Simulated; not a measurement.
# P_O in SrO (Fm-3m): charge-transition levels and formation energies

Aim: at which Fermi levels does P_O in SrO (Fm-3m) change its charge? The model is a cell of 54 host atoms with 1 O taken out and 1 P put in.

Calculated with an electronic-structure code; place-levels on r2SCAN runs: charge-transition levels and formation energies with image-charge correction and potential alignment at the atomic sites; PAW set soft_1.

### Step 1. The starting structure

The cell holds 54 atoms: 27 Sr, 26 O and 1 P. Its edges and angles: a = 10.947 Å, b = 10.947 Å, c = 10.947 Å, α = 60.0°, β = 60.0°, γ = 60.0°. It derives from SrO (space group Fm-3m). Nearest the centre at fractional (0.667, 0.667, 0.333): P52 at 0.00 Å, Sr27 at 2.58 Å, Sr33 at 2.58 Å, Sr31 at 2.58 Å, Sr43 at 2.58 Å, Sr45 at 2.58 Å, Sr49 at 2.58 Å, O46 at 3.65 Å.

Structure file:

```xyz
54
Lattice="0.0000 7.7404 7.7404 7.7404 0.0000 7.7404 7.7404 7.7404 0.0000" Properties=species:S:1:pos:R:3 pbc="T T T"
Sr    2.5801    2.5801    2.5801
O     0.0000    0.0000    0.0000
Sr    5.1603    5.1603    2.5801
O     2.5801    2.5801    0.0000
Sr    7.7404    7.7404    2.5801
O     5.1603    5.1603    0.0000
Sr    5.1603    2.5801    5.1603
O     2.5801    0.0000    2.5801
Sr    7.7404    5.1603    5.1603
O     5.1603    2.5801    2.5801
Sr   10.3205    7.7404    5.1603
O     7.7404    5.1603    2.5801
Sr    7.7404    2.5801    7.7404
O     5.1603    0.0000    5.1603
Sr   10.3205    5.1603    7.7404
O     7.7404    2.5801    5.1603
Sr   12.9007    7.7404    7.7404
O    10.3205    5.1603    5.1603
Sr    2.5801    5.1603    5.1603
O     0.0000    2.5801    2.5801
Sr    5.1603    7.7404    5.1603
O     2.5801    5.1603    2.5801
Sr    7.7404   10.3205    5.1603
O     5.1603    7.7404    2.5801
Sr    5.1603    5.1603    7.7404
O     2.5801    2.5801    5.1603
Sr    7.7404    7.7404    7.7404
O     5.1603    5.1603    5.1603
Sr   10.3205   10.3205    7.7404
O     7.7404    7.7404    5.1603
Sr    7.7404    5.1603   10.3205
O     5.1603    2.5801    7.7404
Sr   10.3205    7.7404   10.3205
O     7.7404    5.1603    7.7404
Sr   12.9007   10.3205   10.3205
O    10.3205    7.7404    7.7404
Sr    2.5801    7.7404    7.7404
O     0.0000    5.1603    5.1603
Sr    5.1603   10.3205    7.7404
O     2.5801    7.7404    5.1603
Sr    7.7404   12.9007    7.7404
O     5.1603   10.3205    5.1603
Sr    5.1603    7.7404   10.3205
O     2.5801    5.1603    7.7404
Sr    7.7404   10.3205   10.3205
O     5.1603    7.7404    7.7404
Sr   10.3205   12.9007   10.3205
O     7.7404   10.3205    7.7404
Sr    7.7404    7.7404   12.9007
O     5.1603    5.1603   10.3205
Sr   10.3205   10.3205   12.9007
P     7.7404    7.7404   10.3205
Sr   12.9007   12.9007   12.9007
O    10.3205   10.3205   10.3205
```

The host's dielectric constants go in as inputs: 3.86 for the electrons alone, 21.43 with the ions, computed on the host (DFPT, PBEsol, on the r2SCAN cell), and a cell off the functional's own equilibrium shifts the ionic part.

The cell's shortest repeat is 10.9 Å.

### Step 2. Charge states

Levels follow from differences of total energies between charge states, each relaxed by itself.

Each atom starts 0.05 Å or so off its site in a random direction: a symmetric start keeps its symmetry, and would miss off-centre moves and Jahn–Teller distortions. Forces are taken at one point at (¼, ¼, ¼). The cell holds 1 electron more than the neutral one, with a uniform background that keeps it neutral on the whole.

The sampling was tested on the host first: at the k-points planned (1x1x1 shifted 0.25 0.25 0.25) its energy lies 0.003 eV an atom from the dense-mesh value, under the bound of 0.02 eV set for this test; that bounds the host's error, not the defect's.

One of the inputs; charge, spin and start change from state to state.

File qm1.relax/input.yaml:

```yaml
crystal:
  lattice:
    - [0.0, 2.58013597, 2.58013597]
    - [2.58013597, 0.0, 2.58013597]
    - [2.58013597, 2.58013597, 0.0]
  atoms:
    - { symbol: Sr, position: [0.5, 0.5, 0.5] }
    - { symbol: O, position: [0.0, 0.0, 0.0] }
  supercell: [3, 3, 3]
  defects: [{ substitution: { at: 51, symbol: P } }]
total_charge: -1
basis:
  ecutwfc: 500
  xc_grid: 2
hamiltonian:
  xc: r2scan
  pseudopotentials: { kind: paw, paw: { folder: soft_1 } }
kpoints:
  mp_grid: { grid: [1, 1, 1], shift: [0.25, 0.25, 0.25] }
scf:
  occupations: { method: fixed }
  max_iter: 100
output:
  forces: true
  charged_corrections: { epsilon: 3.86, static_epsilon: 21.43 }
relax:
  f_tol: 0.02
  max_steps: 80
  random_displacement: { amplitude: 0.05, seed: 8135 }
checkpoint:
  write: "../qm1.relax.run"
  compress: false
  write_wavefunctions: true
  write_every: 100000
```

The run is started by

```bash
dft run input.yaml --threads 4 --pin off --max-ram 15073MiB --backend cpu --events-out ev --progress --plain --runs-dir out
```

The relaxed structure is kept and the sampling changed to a 2×2×2 shifted mesh.

The run of this state that the levels use, under r2SCAN:

File qm1.point/input.yaml:

```yaml
crystal:
  checkpoint: "../qm1.relax.run"
  host: checkpoint
total_charge: -1
basis:
  ecutwfc: 500
  xc_grid: 2
hamiltonian:
  xc: r2scan
  pseudopotentials: { kind: paw, paw: { folder: soft_1 } }
kpoints:
  mp_grid: { grid: [2, 2, 2], shift: [0.5, 0.5, 0.5] }
scf:
  occupations: { method: fermi_dirac, width: 0.01 }
  max_iter: 100
output:
  forces: true
  eigenvalues: true
  charged_corrections:
    epsilon: 3.86
    static_epsilon: 21.43
    defect_position: [0.666667, 0.666667, 0.333333]
  eigenstates: { localisation: true }
  populations: true
  band_densities: [{ bands: [v1, v1] }, { bands: [c1, c1] }]
  write_density: true
  write_potential: true
  volumetric_format: npy
checkpoint:
  read: "../qm1.relax.run"
  write: "../qm1.point.run"
  compress: false
  write_wavefunctions: false
  write_every: 100000
```

Relaxations under r2SCAN at one point at (¼, ¼, ¼); times on 4 threads of Intel Xeon Platinum 8175M at 2.50GHz (Skylake/Cascade Lake), shared host:

```
charge  moment (μB)  occupations        outcome  steps  largest displacement against the far atoms (Å)     time
    −1            0        fixed      converged      5                                            0.16  2.5 min
     0            1        fixed      converged      9                                            0.21   15 min
    +1            0        fixed  not converged      -                                               -  2.7 min
    +1            0  fermi-dirac      converged      7                                            0.23  3.6 min
    +1            2        fixed      converged      8                                            0.24  9.6 min
```

Single points under r2SCAN at a 2×2×2 shifted mesh; times on 4 threads of Intel Xeon Platinum 8175M at 2.50GHz (Skylake/Cascade Lake), shared host:

```
charge  moment (μB)  occupations    outcome     time
    −1            0  fermi-dirac  converged  2.4 min
     0            1  fermi-dirac  converged  7.5 min
    +1            0  fermi-dirac  converged  2.9 min
    +1            2  fermi-dirac  converged  7.7 min
```

Distances (Å) from P52 to the nearest atoms after relaxation with r2SCAN:

```
charge  moment (μB)       1.       2.       3.       4.       5.       6.
    −1            0  Sr 2.74  Sr 2.74  Sr 2.74  Sr 2.74  Sr 2.74  Sr 2.74
     0            1  Sr 2.76  Sr 2.76  Sr 2.79  Sr 2.79  Sr 2.79  Sr 2.79
    +1            0  Sr 2.81  Sr 2.81  Sr 2.81  Sr 2.81  Sr 2.81  Sr 2.81
    +1            2  Sr 2.82  Sr 2.82  Sr 2.82  Sr 2.82  Sr 2.82  Sr 2.82
```

### Step 3. Placing the levels, r2SCAN

A charged cell interacts with its images and the background, and its potential has another zero than the host's. place-levels removes the first by a point-charge model, screened by the static dielectric constant since the ions have relaxed around the charge, and the second by comparing potentials at atoms far from the defect.

The host is a run of the defect-free crystal in the same cutoffs, grids and k-points, so that basis and sampling errors cancel in part in the differences. Its band edges come from a run of the primitive cell that searches the zone for them. Chemical potentials are energies per atom of O (O2 molecule) and P (black phosphorus), run with the same functional and cutoff.

File levels.point.yaml:

```yaml
host:
  run: host.point.run
  levels_from: { run: edges.point.run }
states: [qm1.point.run, q0_M1.point.run, qp1.point.run, qp1_M2.point.run]
geometry_from:
  qm1.point.run: qm1.relax.run
  q0_M1.point.run: q0_M1.relax.run
  qp1.point.run: qp1.relax_smeared.run
  qp1_M2.point.run: qp1_M2.relax.run
chemical_potentials:
  O:
    energy: -565.989614
    dataset: <sha256 of the dataset>
  P:
    energy: -759.166194
    dataset: "<sha256 of the dataset>"
epsilon: 3.86
static_epsilon: 21.43
vertical:
  - { from: qm1.point.run, to: qm1.point_neutral.run }
  - { from: qp1.point.run, to: qp1.point_neutral.run }
  - { from: qp1_M2.point.run, to: qp1_M2.point_neutral.run }
```

The run is started by

```bash
dft place-levels levels.point.yaml -- --threads 4 --pin off --max-ram 15073MiB
```

Numbers of over 12 decimals in the logs are rounded to 6 here.

What it wrote:

```text
[... repeated set-up lines and file paths are left out, and long positions are rounded to six places ...]
(+1/0) 0.754 eV above the valence edge, 3.045 eV under the conduction edge
(0/-1) 1.658 eV above the valence edge, 2.141 eV under the conduction edge
formation energy of charge +1: +6.079 eV with the Fermi level at the valence edge
formation energy of charge 0: +6.832 eV with the Fermi level at the valence edge
formation energy of charge -1: +8.490 eV with the Fermi level at the valence edge
vertical -1 to 0: no energy, since no alignment is typed
  the change from vertical[0].from (qm1.point.run) to vertical[0].to (qm1.point_neutral.run): by its potential at epsilon 3.86 it stands at 0.668 0.666 0.334, with an rms radius of about 2.0 Å (1.5 0.9 0.9 Å across the planes of the cell's vectors); [...]
vertical +1 to 0: no energy, since no alignment is typed
  the change from vertical[1].from (qp1.point.run) to vertical[1].to (qp1.point_neutral.run): by its spins about the atoms it stands at 0.666 0.666 0.334, with an rms radius of about 2.4 Å (1.2 1.5 1.3 Å across the planes of the cell's vectors); [...]
vertical +1 to 0: no energy, since no alignment is typed
  the change from vertical[2].from (qp1_M2.point.run) to vertical[2].to (qp1_M2.point_neutral.run): by its potential at epsilon 3.86 it stands at 0.667 0.667 0.334, with an rms radius of about 2.6 Å (1.6 1.1 1.6 Å across the planes of the cell's vectors); [...]
  edges by r2scan of host.levels_from (edges.point.run), its mesh sampled to repeats of 32.84 Å (the valence edge +0.086 eV and the conduction edge -0.223 eV from those of the host's own run), gap 3.799 eV; the host is sampled to repeats of 21.89 Å
  the defect's cells are sampled to repeats of 21.89 Å, like sampling
  charge +1: -111625.5606 eV with its correction of +0.262 eV, at epsilon 21.43, aligned at sites: +0.1621 eV, mean over 21 atomic sites at or beyond 5.47 Å from the defect at [0.6667, 0.6667, 0.3333], with +0.000000 for the charge's moments and without [...]
  charge 0: +0.000 eV for its dipole among its images, +0.000 omitted
  charge -1: -111608.1177 eV with its correction of -0.030 eV, at epsilon 21.43, aligned at sites: +0.1294 eV, mean over 21 atomic sites at or beyond 5.47 Å from the defect at [0.6667, 0.6667, 0.3333], with -0.000000 for the charge's moments and without [...]
  charge +1: states[2] (qp1.point.run) stands 0.560 eV higher, with a moment of 0.00 μB against 2.00
  states[2] (qp1.point.run): levels filled in part (TS 0.023 eV): its energy is of no whole electron's
  of states[3] (qp1_M2.point.run): it parts from the run at its places by a charge that spreads by about 1.6 Å along one vector (1.5 Å or more is wide), by its potential at epsilon 3.86, taken for that of held ions (one typed too small widens it), where the [...]
  of states[1] (q0_M1.point.run): its alignment with the host at atomic sites is doubtful: the cell is too small to show whether the defect's potential has decayed: take a larger one; stability_check_not_made
  of states[0] (qm1.point.run): its alignment with the host at atomic sites is doubtful: the cell is too small to show whether the defect's potential has decayed: take a larger one
  of states[2] (qp1.point.run): its alignment with the host at atomic sites is doubtful: the cell is too small to show whether the defect's potential has decayed: take a larger one
  of vertical[0].to (qm1.point_neutral.run): stability_check_not_made
  vertical[1].from (qp1.point.run): levels filled in part (TS 0.023 eV): its energy is of no whole electron's
  of vertical[1].to (qp1.point_neutral.run): stability_check_not_made
  of vertical[2].from (qp1_M2.point.run): stability_check_not_made; [...]
  of vertical[2].to (qp1_M2.point_neutral.run): it set out from the moments of a save, which an earlier run chose (saved_moments_taken); stability_check_not_made
```

Wall time 0.82 s (4 threads of Intel Xeon Platinum 8175M at 2.50GHz (Skylake/Cascade Lake), shared host).

Levels between the charges placed, in eV above the valence top:

```
        gap (eV)  (+1/0)  (0/−1)
r2SCAN      3.80    0.75    1.66
```

Corrections by state:

```
charge  moment (μB)  image terms and alignment (eV)  band filling (eV)  ε used  over the lowest of its charge, as the program ranks them, band filling apart (eV)
    +1          2.0                           0.262                  -   21.43                                                                              0.000
     0          1.0                           0.000                  -       -                                                                              0.000
    −1          0.0                          -0.030                  -   21.43                                                                              0.000
    +1          0.0                           0.249                  -   21.43                                                                              0.560
```

The charged structures listed were also run neutral, and place-levels reads from each pair, by the potential or the spins, how wide the charge is by which they differ; that can be the carrier of either run.

```
charge  rms radius (Å)  spread where it is widest against the cell (Å)  wide from (Å)  reading
    +1             2.6                                            1.64           1.55     wide
    −1             2.0                                            1.53           1.55   narrow
```

The neutral runs of these pairs need not share the spin of the lowest neutral state, and very wide values only mean spread over the cell.

From the program's caveats on the states, each cut to its opening words:

- charge +1 (2 μB): it parts from the run at its places by a charge that spreads by about 1.6 Å along one vector (1.5 Å or more is wide), by its potential at epsilon 3.86, taken [...]
- charge +1 (2 μB), 0 (1 μB), −1, +1: its alignment with the host at atomic sites is doubtful: the cell is too small to show whether the defect's potential has decayed: take a larger one
- charge +1 (2 μB), 0 (1 μB): flagged: stability check not made

Chemical potentials of the elements' reference phases, run alike. Formation energy by charge state (elemental references; gap 3.80 eV):

```
charge  at valence top (eV)  at conduction bottom (eV)  correction included (eV)
    +1                 6.08                       9.88                      0.26
     0                 6.83                       6.83                      0.00
    −1                 8.49                       4.69                     -0.03
```

```csv
Fermi level (eV),lowest formation energy (eV)
0.00,6.08
0.35,6.42
0.69,6.77
1.04,6.83
1.38,6.83
1.73,6.76
2.07,6.42
2.42,6.07
2.76,5.73
3.11,5.38
3.45,5.04
3.80,4.69
```

### Step 4. Results

- gap of the host: 3.80 eV (r2SCAN)
- level (plus 1/0): 0.75 eV above the valence top
- level (0/minus 1): 1.66 eV above the valence top
- lowest of the charges placed, just above the valence top (0.02 eV): +1
- lowest of the charges placed, just below the conduction bottom (0.02 eV): −1
- lowest formation energy at mid-gap of the charges run, elemental references: 6.59 eV

**Reading.** Of the charges placed (−1, 0 and +1), the lowest changes at 0.75 eV (+1/0) and 1.66 eV (0/−1) above the valence top, in a gap of 3.80 eV. Charges above +1 and below −1 were not placed, so these runs say nothing of levels that involve them. States placed: +1 at 2 μB and 0 μB; 0 at 1 μB; −1 at 0 μB. Other spin states or structures, where not listed, weren't placed. P is taken at its element; compounds, which aren't counted here, bound the chemical potentials and would shift these formation energies. The program doubts the alignment of potentials for at least one state, a sign that the cell is small. Limits: r2SCAN makes the gap too small and tends to spread out bound carriers; where a gas molecule sets a chemical potential or the host's formation energy, its binding is uncorrected.

[Logs are printed without paths, hosts, clocks, repeated set-up lines and the standing remarks that a program may print on its own settings, such as how far it seeks lower states.]

[Hosts, paths, dates, database ids (printed as entryN), source tags and the programs' standing remarks are cut or masked in the printed files.]

[Where a table of states has a column of steps, it counts the stored structures, which are thinned; the runs took as many ionic steps or more.]

[A defect's name tells the site on which it was built; relaxed atoms can leave that site.]

[For some hosts the program warned that the k-mesh of the response run may be too coarse for force constants and the static dielectric constant; such warnings are not shown here.]
